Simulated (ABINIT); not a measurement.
# A GW chain in ABINIT: AlAs (F-43m), part 2 of 3

Wanted: ground state, empty states, screening and self-energy for AlAs (F-43m).

ABINIT 10.8.3.22 (patched build); LDA and many-body steps on it, plane waves. Known limits of the many-body steps: not at the basis limit; exchange with frozen shells missing; no spin-orbit coupling; coarse k mesh.

So far. Step 2 (Ground state): The gap is indirect, with the least direct gap 0.48 eV higher.

## Step 3: Bands along the symmetry lines

Level of this step: DFT, LDA, plane waves, norm-conserving pseudopotentials (ABINIT).

The cheap functional maps the bands first; the places of the edges decide which points the dearer methods must see.

The input, run.abi:

```
acell 3*1.0 Angstrom
rprim 
  -0.000000000000 2.830400000000 2.830400000000
  2.830400000000 0.000000000000 2.830400000000
  2.830400000000 2.830400000000 0.000000000000
ntypat 2
znucl 13 33
natom 2
typat 1 2
xred 
  0.000000000000 0.000000000000 0.000000000000
  0.250000000000 0.250000000000 0.250000000000
pp_dirpath "pseudos"
pseudos "Al.upf, As.upf"
ecut 34
iscf -2
irdden 1
kptopt 0
nkpt 50
kpt 
  0.00000000 0.00000000 0.00000000
  -0.06250000 -0.06250000 0.00000000
  -0.12500000 -0.12500000 0.00000000
  -0.18750000 -0.18750000 0.00000000
  -0.25000000 -0.25000000 0.00000000
  -0.31250000 -0.31250000 0.00000000
  -0.37500000 -0.37500000 0.00000000
  -0.43750000 -0.43750000 0.00000000
  -0.50000000 -0.50000000 0.00000000
  -0.48437500 -0.48437500 0.03125000
  -0.46875000 -0.46875000 0.06250000
  -0.45312500 -0.45312500 0.09375000
  -0.43750000 -0.43750000 0.12500000
  -0.42187500 -0.42187500 0.15625000
  -0.40625000 -0.40625000 0.18750000
  -0.39062500 -0.39062500 0.21875000
  -0.37500000 -0.37500000 0.25000000
  -0.37500000 0.00000000 0.37500000
  -0.32812500 0.00000000 0.32812500
  -0.28125000 0.00000000 0.28125000
  -0.23437500 0.00000000 0.23437500
  -0.18750000 0.00000000 0.18750000
  -0.14062500 0.00000000 0.14062500
  -0.09375000 0.00000000 0.09375000
  -0.04687500 0.00000000 0.04687500
  0.00000000 0.00000000 0.00000000
  0.00000000 0.00000000 0.06250000
  0.00000000 0.00000000 0.12500000
  0.00000000 0.00000000 0.18750000
  0.00000000 0.00000000 0.25000000
  0.00000000 0.00000000 0.31250000
  0.00000000 0.00000000 0.37500000
  0.00000000 0.00000000 0.43750000
  -0.00000000 -0.00000000 0.50000000
  -0.06250000 -0.03125000 0.46875000
  -0.12500000 -0.06250000 0.43750000
  -0.18750000 -0.09375000 0.40625000
  -0.25000000 -0.12500000 0.37500000
  -0.31250000 -0.15625000 0.34375000
  -0.37500000 -0.18750000 0.31250000
  -0.43750000 -0.21875000 0.28125000
  -0.50000000 -0.25000000 0.25000000
  -0.50000000 -0.28125000 0.21875000
  -0.50000000 -0.31250000 0.18750000
  -0.50000000 -0.34375000 0.15625000
  -0.50000000 -0.37500000 0.12500000
  -0.50000000 -0.40625000 0.09375000
  -0.50000000 -0.43750000 0.06250000
  -0.50000000 -0.46875000 0.03125000
  -0.50000000 -0.50000000 0.00000000
istwfk *1
nband 16
nbdbuf 2
tolwfr 1e-08
nstep 40
prtwf 0
prtvol 0
indata_prefix "in"
outdata_prefix "out"
tmpdata_prefix "tmp"
```

Started as:

```bash
$ abinit run.abi > log
```

Numbers of over 12 decimals in the logs are rounded to 6 here.

What it wrote:

```text
.Version 10.8.3.22 of ABINIT. v10.8.2 released Aug 2026.

 Symmetries : space group F-4 3 m (#216); Bravais cF (face-center cubic)
[... echo of the input left out ...]
== DATASET  1 ==================================================================
-   mpi_nproc: 1, omp_nthreads: -1 (-1 if OMP is not activated)

--- !DatasetInfo
iteration_state: {dtset: 1, }
dimensions: {natom: 2, nkpt: 50, mband: 16, nsppol: 1, nspinor: 1, nspden: 1, mpw: 2922, }
cutoff_energies: {ecut:  34.0, pawecutdg:  -1.0, }
electrons: {nelect:   1.80000000E+01, charge:   0.00000000E+00, occopt:   1.00000000E+00, tsmear:   1.00000000E-02, }

 Real(R)+Recip(G) space primitive vectors, cartesian coordinates (Bohr,Bohr^-1):
 R(1)=  0.0000000  5.3486808  5.3486808  G(1)= -0.0934810  0.0934810  0.0934810
 R(2)=  5.3486808  0.0000000  5.3486808  G(2)=  0.0934810 -0.0934810  0.0934810
 R(3)=  5.3486808  5.3486808  0.0000000  G(3)=  0.0934810  0.0934810 -0.0934810
 Unit cell volume ucvol=  3.0603426E+02 bohr^3
 Angles (23,13,12)=  6.00000000E+01  6.00000000E+01  6.00000000E+01 degrees

 getcut: wavevector=  0.0000  0.0000  0.0000  ngfft=  40  40  40
         ecut(hartree)=     34.000   => boxcut(ratio)=   2.01462

--- Pseudopotential description ------------------------------------------------
- Al Generated using ONCVPSP code by D. R. Hamann
- 13.00000   3.00000  180309                  znucl, zion, pspdat
12 -1012 2 -1 1854                            pspcod,pspxc,lmax,lloc,mmax
     nproj     2     2     2
  pspatm : epsatm=    0.57439143
         --- l  ekb(1:nproj) -->
             0    5.725870    0.726131
             1    6.190420    0.914022
             2   -4.229503   -0.925599
 pspatm: atomic psp has been read  and splines computed

- As Generated using ONCVPSP code by D. R. Hamann
- 33.00000  15.00000  180309                  znucl, zion, pspdat
12 -1012 2 -1 1326                            pspcod,pspxc,lmax,lloc,mmax
     nproj     2     2     2
  pspatm : epsatm=   28.05037194
         --- l  ekb(1:nproj) -->
[...]
pspatm: atomic psp has been read  and splines computed

--------------------------------------------------------------------------------

================================================================================
 prteigrs : about to open file out_EIG
 Non-SCF case, kpt    1 (  0.00000  0.00000  0.00000), residuals and eigenvalues=
  3.22E-09  6.04E-09  8.55E-09  3.09E-09  7.31E-09  4.17E-09  3.65E-09  5.68E-09
  8.54E-09  5.61E-09  1.56E-09  4.35E-09  8.80E-09  4.19E-09  6.04E-09  8.06E-08
 -1.1354E+00 -1.1354E+00 -1.1354E+00 -1.1350E+00 -1.1350E+00 -3.0167E-01
  1.3630E-01  1.3630E-01  1.3630E-01  2.0372E-01  2.9299E-01  2.9299E-01
  2.9299E-01  4.5370E-01  4.7043E-01  4.7043E-01
 Non-SCF case, kpt    2 ( -0.06250 -0.06250  0.00000), residuals and eigenvalues=
  5.43E-09  1.70E-09  2.46E-09  3.48E-09  9.03E-09  8.42E-09  5.98E-09  2.49E-09
[...]
-1.1353E+00 -1.1352E+00 -1.1352E+00 -1.1349E+00 -1.1348E+00 -2.9978E-01
[...]
3.0116E-01  4.4600E-01  4.6555E-01  4.7299E-01
 Non-SCF case, kpt    3 ( -0.12500 -0.12500  0.00000), residuals and eigenvalues=
[...]
3.2256E-01  4.0723E-01  4.8063E-01  4.9496E-01
[...]
Non-SCF case, kpt   49 ( -0.50000 -0.46875  0.03125), residuals and eigenvalues=
[...]
Non-SCF case, kpt   50 ( -0.50000 -0.50000  0.00000), residuals and eigenvalues=
[...]
-1.1355E+00 -1.1355E+00 -1.1354E+00 -1.1350E+00 -1.1349E+00 -2.3025E-01
 -6.3729E-02  5.6456E-02  5.6456E-02  1.8594E-01  2.1763E-01  5.1103E-01
[...]
--- !ResultsGS
iteration_state: {dtset: 1, }
comment   : Summary of ground state results
lattice_vectors:
- [ -0.0000000,   5.3486808,   5.3486808, ]
- [  5.3486808,   0.0000000,   5.3486808, ]
- [  5.3486808,   5.3486808,   0.0000000, ]
lattice_lengths: [   7.56418,    7.56418,    7.56418, ]
lattice_angles: [ 60.000,  60.000,  60.000, ] # degrees, (23, 13, 12)
lattice_volume:   3.0603426E+02
convergence: {deltae:  0.000E+00, res2:  0.000E+00, residm:  9.986E-09, diffor:  0.000E+00, }
etotal    :  -1.08364152E+02
entropy   :   0.00000000E+00
fermie    :   1.36295806E-01
cartesian_stress_tensor: null
pressure_GPa: null
xred      :
- [  0.0000E+00,   0.0000E+00,   0.0000E+00, Al]
- [  2.5000E-01,   2.5000E-01,   2.5000E-01, As]
cartesian_forces: null
force_length_stats: {min: null, max: null, mean: null, }

 Integrated electronic density in atomic spheres:
 ------------------------------------------------
 Atom  Sphere_radius  Integrated_density
[...]
================================================================================

 ----iterations are completed or convergence reached----

 Mean square residual over all n,k,spin=   52.727E-10; max=  99.863E-10
 reduced coordinates (array xred) for    2 atoms
       0.000000000000      0.000000000000      0.000000000000
       0.250000000000      0.250000000000      0.250000000000

 cartesian coordinates (angstrom) at end:
    1      0.000000     0.000000     0.000000
    2      1.415200     1.415200     1.415200
 length scales=  1.889726125908  1.889726125908  1.889726125908 bohr
              =  1.000000000000  1.000000000000  1.000000000000 angstroms
 prteigrs : about to open file out_EIG
 Eigenvalues (hartree) for nkpt=  50  k points:
 kpt#   1, nband= 16, wtk=  1.00000, kpt=  0.0000  0.0000  0.0000 (reduced coord)
[...]
kpt#   2, nband= 16, wtk=  1.00000, kpt= -0.0625 -0.0625  0.0000 (reduced coord)
[...]
kpt#   3, nband= 16, wtk=  1.00000, kpt= -0.1250 -0.1250  0.0000 (reduced coord)
[...]
kpt#  49, nband= 16, wtk=  1.00000, kpt= -0.5000 -0.4687  0.0313 (reduced coord)
[...]
kpt#  50, nband= 16, wtk=  1.00000, kpt= -0.5000 -0.5000  0.0000 (reduced coord)
  -1.13550   -1.13550   -1.13537   -1.13503   -1.13487   -0.23025   -0.06373    0.05646
   0.05646    0.18594    0.21763    0.51103    0.51103    0.56045    0.60131    0.60369

== END DATASET(S) ==============================================================
================================================================================

 -outvars: echo values of variables after computation  --------
            nband          16
             nkpt          50
          spgroup         216
 [... the other variables as echoed above ...]

 Calculation completed.
```

Numbers from this step:

* gap: 1.351 eV
* k of the valence top: 0, 0, 0
* k of the conduction bottom: -0.5, -0.5, 0
* least direct gap: 1.835 eV

The gap is 1.351 eV, as in the run before at this level.

Electronic bands along the path, in eV, zero at the top of the highest filled band:

| point | band 6 | band 7 | band 8 | band 9 | band 10 | band 11 | band 12 | band 13 |
| --- | --- | --- | --- | --- | --- | --- | --- | --- |
| Γ | -11.92 | 0.00 | 0.00 | 0.00 | 1.83 | 4.26 | 4.26 | 4.26 |
| halfway | -11.15 | -3.25 | -1.34 | -1.34 | 2.51 | 3.68 | 6.79 | 6.79 |
| X | -9.97 | -5.44 | -2.17 | -2.17 | 1.35 | 2.21 | 10.20 | 10.20 |
| halfway | -9.97 | -5.36 | -2.72 | -2.08 | 1.71 | 2.95 | 9.44 | 9.45 |
| U | -10.00 | -5.19 | -3.43 | -1.80 | 2.16 | 4.90 | 8.12 | 8.20 |
| jump to K | -10.00 | -5.19 | -3.43 | -1.80 | 2.16 | 4.90 | 8.12 | 8.20 |
| halfway | -11.08 | -3.72 | -2.01 | -0.46 | 3.61 | 4.88 | 5.15 | 5.83 |
| Γ | -11.92 | 0.00 | 0.00 | 0.00 | 1.83 | 4.26 | 4.26 | 4.26 |
| halfway | -11.35 | -3.42 | -0.48 | -0.48 | 2.49 | 4.89 | 4.89 | 6.32 |
| L | -10.51 | -5.59 | -0.82 | -0.82 | 2.01 | 4.66 | 4.66 | 7.60 |
| halfway | -10.26 | -5.28 | -2.71 | -1.54 | 3.59 | 4.17 | 6.63 | 7.57 |
| W | -9.94 | -5.10 | -3.19 | -2.84 | 4.26 | 5.57 | 5.62 | 6.00 |
| halfway | -9.96 | -5.29 | -2.70 | -2.55 | 2.42 | 3.33 | 8.04 | 8.77 |
| X | -9.97 | -5.44 | -2.17 | -2.17 | 1.35 | 2.21 | 10.20 | 10.20 |

The electronic bands as a text plot (rows in eV, shown from -8.0 to 6.8 only):

```
    6.5 |    +++           +++              +         ++++ ++
    5.9 |    +              +++++++                  +   +++
    5.3 |  ++                 +++  ++      +        +    +++
    4.6 | +              ++     ++++++  ++++++++++++   ++   +
    4.0 |++  +                     ++++++           ++++++++
    3.4 |  ++ ++        +     +++++                  ++     ++
    2.8 |    ++++++    +   +++     ++    +++        +         ++
    2.2 | +     ++ ++++  ++          +  +   ++++++++         ++ +
    1.6 |+        +++++++             ++                       ++
    0.9 |
    0.3 |
   -0.3 |****                   *************
   -0.9 |    *              ****   ***       ********
   -1.5 |  ** ****        **     ****    **         ***
   -2.1 |    *    ********      *                    * **     ***
   -2.8 |              **     ** **        *          *  ******
   -3.4 |     **         *****              *          *****
   -4.0 |       **              *            **
   -4.6 |         *         ****
   -5.2 |          *********                   **   *************
   -5.8 |                                        ***
   -6.5 |
   -7.1 |
   -7.7 |
         Γ           X  U|K            Γ         L        W     X
```

## Step 4: Empty states on the mesh, 4×4×4 mesh, 35 bands

The sums over transitions need many empty states on a uniform mesh; this step solves for them.

The input, run.abi:

```
acell 3*1.0 Angstrom
rprim 
  -0.000000000000 2.830400000000 2.830400000000
  2.830400000000 0.000000000000 2.830400000000
  2.830400000000 2.830400000000 0.000000000000
ntypat 2
znucl 13 33
natom 2
typat 1 2
xred 
  0.000000000000 0.000000000000 0.000000000000
  0.250000000000 0.250000000000 0.250000000000
pp_dirpath "pseudos"
pseudos "Al.upf, As.upf"
ecut 34
ngkpt 4 4 4
nshiftk 1
shiftk 0 0 0
kptopt 1
chksymbreak 0
iscf -2
irdden 1
istwfk *1
nband 35
nbdbuf 4
tolwfr 1e-09
nstep 60
prtvol 0
indata_prefix "in"
outdata_prefix "out"
tmpdata_prefix "tmp"
```

Started as:

```bash
$ abinit run.abi > log
```

What it wrote:

```text
.Version 10.8.3.22 of ABINIT. v10.8.2 released Aug 2026.

 Symmetries : space group F-4 3 m (#216); Bravais cF (face-center cubic)
[... echo of the input left out ...]
== DATASET  1 ==================================================================
-   mpi_nproc: 1, omp_nthreads: -1 (-1 if OMP is not activated)

--- !DatasetInfo
iteration_state: {dtset: 1, }
dimensions: {natom: 2, nkpt: 8, mband: 35, nsppol: 1, nspinor: 1, nspden: 1, mpw: 2914, }
cutoff_energies: {ecut:  34.0, pawecutdg:  -1.0, }
electrons: {nelect:   1.80000000E+01, charge:   0.00000000E+00, occopt:   1.00000000E+00, tsmear:   1.00000000E-02, }

 Real(R)+Recip(G) space primitive vectors, cartesian coordinates (Bohr,Bohr^-1):
 R(1)=  0.0000000  5.3486808  5.3486808  G(1)= -0.0934810  0.0934810  0.0934810
 R(2)=  5.3486808  0.0000000  5.3486808  G(2)=  0.0934810 -0.0934810  0.0934810
 R(3)=  5.3486808  5.3486808  0.0000000  G(3)=  0.0934810  0.0934810 -0.0934810
 Unit cell volume ucvol=  3.0603426E+02 bohr^3
 Angles (23,13,12)=  6.00000000E+01  6.00000000E+01  6.00000000E+01 degrees

 getcut: wavevector=  0.0000  0.0000  0.0000  ngfft=  40  40  40
         ecut(hartree)=     34.000   => boxcut(ratio)=   2.01462

--- Pseudopotential description ------------------------------------------------
- Al Generated using ONCVPSP code by D. R. Hamann
- 13.00000   3.00000  180309                  znucl, zion, pspdat
12 -1012 2 -1 1854                            pspcod,pspxc,lmax,lloc,mmax
     nproj     2     2     2
  pspatm : epsatm=    0.57439143
         --- l  ekb(1:nproj) -->
             0    5.725870    0.726131
             1    6.190420    0.914022
             2   -4.229503   -0.925599
 pspatm: atomic psp has been read  and splines computed

- As Generated using ONCVPSP code by D. R. Hamann
- 33.00000  15.00000  180309                  znucl, zion, pspdat
12 -1012 2 -1 1326                            pspcod,pspxc,lmax,lloc,mmax
     nproj     2     2     2
  pspatm : epsatm=   28.05037194
         --- l  ekb(1:nproj) -->
[...]
pspatm: atomic psp has been read  and splines computed

--------------------------------------------------------------------------------

================================================================================
 prteigrs : about to open file out_EIG
 Non-SCF case, kpt    1 (  0.00000  0.00000  0.00000), residuals and eigenvalues=
  2.08E-10  3.28E-10  6.14E-10  4.85E-10  4.65E-10  5.97E-10  2.49E-10  5.23E-10
  7.54E-10  9.13E-10  2.66E-10  5.93E-10  6.15E-10  1.57E-10  3.00E-10  6.57E-10
  1.93E-10  8.25E-10  8.82E-10  6.56E-10  1.01E-10  2.47E-10  4.00E-10  2.93E-10
[...]
-1.1354E+00 -1.1354E+00 -1.1354E+00 -1.1350E+00 -1.1350E+00 -3.0167E-01
  1.3630E-01  1.3630E-01  1.3630E-01  2.0372E-01  2.9299E-01  2.9299E-01
  2.9299E-01  4.5370E-01  4.7043E-01  4.7043E-01  5.5365E-01  5.5365E-01
  5.5365E-01  6.7473E-01  1.0027E+00  1.0027E+00  1.0027E+00  1.0785E+00
  1.0785E+00  1.0848E+00  1.0848E+00  1.0848E+00  1.1518E+00  1.1518E+00
  1.1518E+00  1.4412E+00  1.4671E+00  1.4672E+00  1.4684E+00
 prteigrs : prtvol=0 or 1, do not print more k-points.

--- !ResultsGS
iteration_state: {dtset: 1, }
comment   : Summary of ground state results
lattice_vectors:
- [ -0.0000000,   5.3486808,   5.3486808, ]
- [  5.3486808,   0.0000000,   5.3486808, ]
- [  5.3486808,   5.3486808,   0.0000000, ]
lattice_lengths: [   7.56418,    7.56418,    7.56418, ]
lattice_angles: [ 60.000,  60.000,  60.000, ] # degrees, (23, 13, 12)
lattice_volume:   3.0603426E+02
convergence: {deltae:  0.000E+00, res2:  0.000E+00, residm:  9.965E-10, diffor:  0.000E+00, }
etotal    :  -1.08364152E+02
entropy   :   0.00000000E+00
fermie    :   1.36295806E-01
cartesian_stress_tensor: null
pressure_GPa: null
xred      :
- [  0.0000E+00,   0.0000E+00,   0.0000E+00, Al]
- [  2.5000E-01,   2.5000E-01,   2.5000E-01, As]
cartesian_forces: null
force_length_stats: {min: null, max: null, mean: null, }

 Integrated electronic density in atomic spheres:
 ------------------------------------------------
 Atom  Sphere_radius  Integrated_density
[...]
================================================================================

 ----iterations are completed or convergence reached----

 Mean square residual over all n,k,spin=   48.160E-11; max=  99.647E-11
 reduced coordinates (array xred) for    2 atoms
[...]
0.250000000000      0.250000000000      0.250000000000

 cartesian coordinates (angstrom) at end:
    1      0.000000     0.000000     0.000000
    2      1.415200     1.415200     1.415200
 length scales=  1.889726125908  1.889726125908  1.889726125908 bohr
              =  1.000000000000  1.000000000000  1.000000000000 angstroms
 prteigrs : about to open file out_EIG
 Eigenvalues (hartree) for nkpt=   8  k points:
 kpt#   1, nband= 35, wtk=  0.01563, kpt=  0.0000  0.0000  0.0000 (reduced coord)
[...]
0.55365    0.55365    0.55365    0.67473    1.00268    1.00268    1.00268    1.07847
   1.07847    1.08481    1.08481    1.08481    1.15177    1.15177    1.15177    1.44123
   1.46708    1.46722    1.46840
 prteigrs : prtvol=0 or 1, do not print more k-points.

== END DATASET(S) ==============================================================
================================================================================

 -outvars: echo values of variables after computation  --------
            nband          35
             nkpt           8
          spgroup         216
 [... the other variables as echoed above ...]

 Calculation completed.
```

Numbers from this step:

| Property | Result |
| --- | --- |
| gap | 1.351 eV |
| k of the valence top | 0, 0, 0 |
| k of the conduction bottom | 0.5, 0.5, 0 |
| least direct gap | 1.835 eV |
| k points computed | 8 |
| lowest point of the top converged band, above the valence top | 26.70 eV |

On this mesh the gap is 1.351 eV.

(Part 2 of 3 ends here.)

[Paths, hosts, dates, memory and timing lines, banners, echoed tables and standing remarks are left out of the program output.]

[Logs are printed without paths, hosts, clocks, repeated set-up lines and the standing remarks that a program may print on its own settings, such as how far it seeks lower states.]

[Runs of the session that timed out or met a known fault of the program may be left out.]

[Hosts, paths, dates, database ids (printed as entryN), source tags and the programs' standing remarks are cut or masked in the printed files.]

[G0W0 gaps are taken among the corrected bands and points alone; a level outside them can change the order at an edge.]

[Where the unnamed code stands beside ABINIT at settings called matched, ABINIT's density can come from a denser mesh and the files from another edition; pairs whose starting gaps differed by over 0.03 eV were left out, so agreement reads better than it is.]
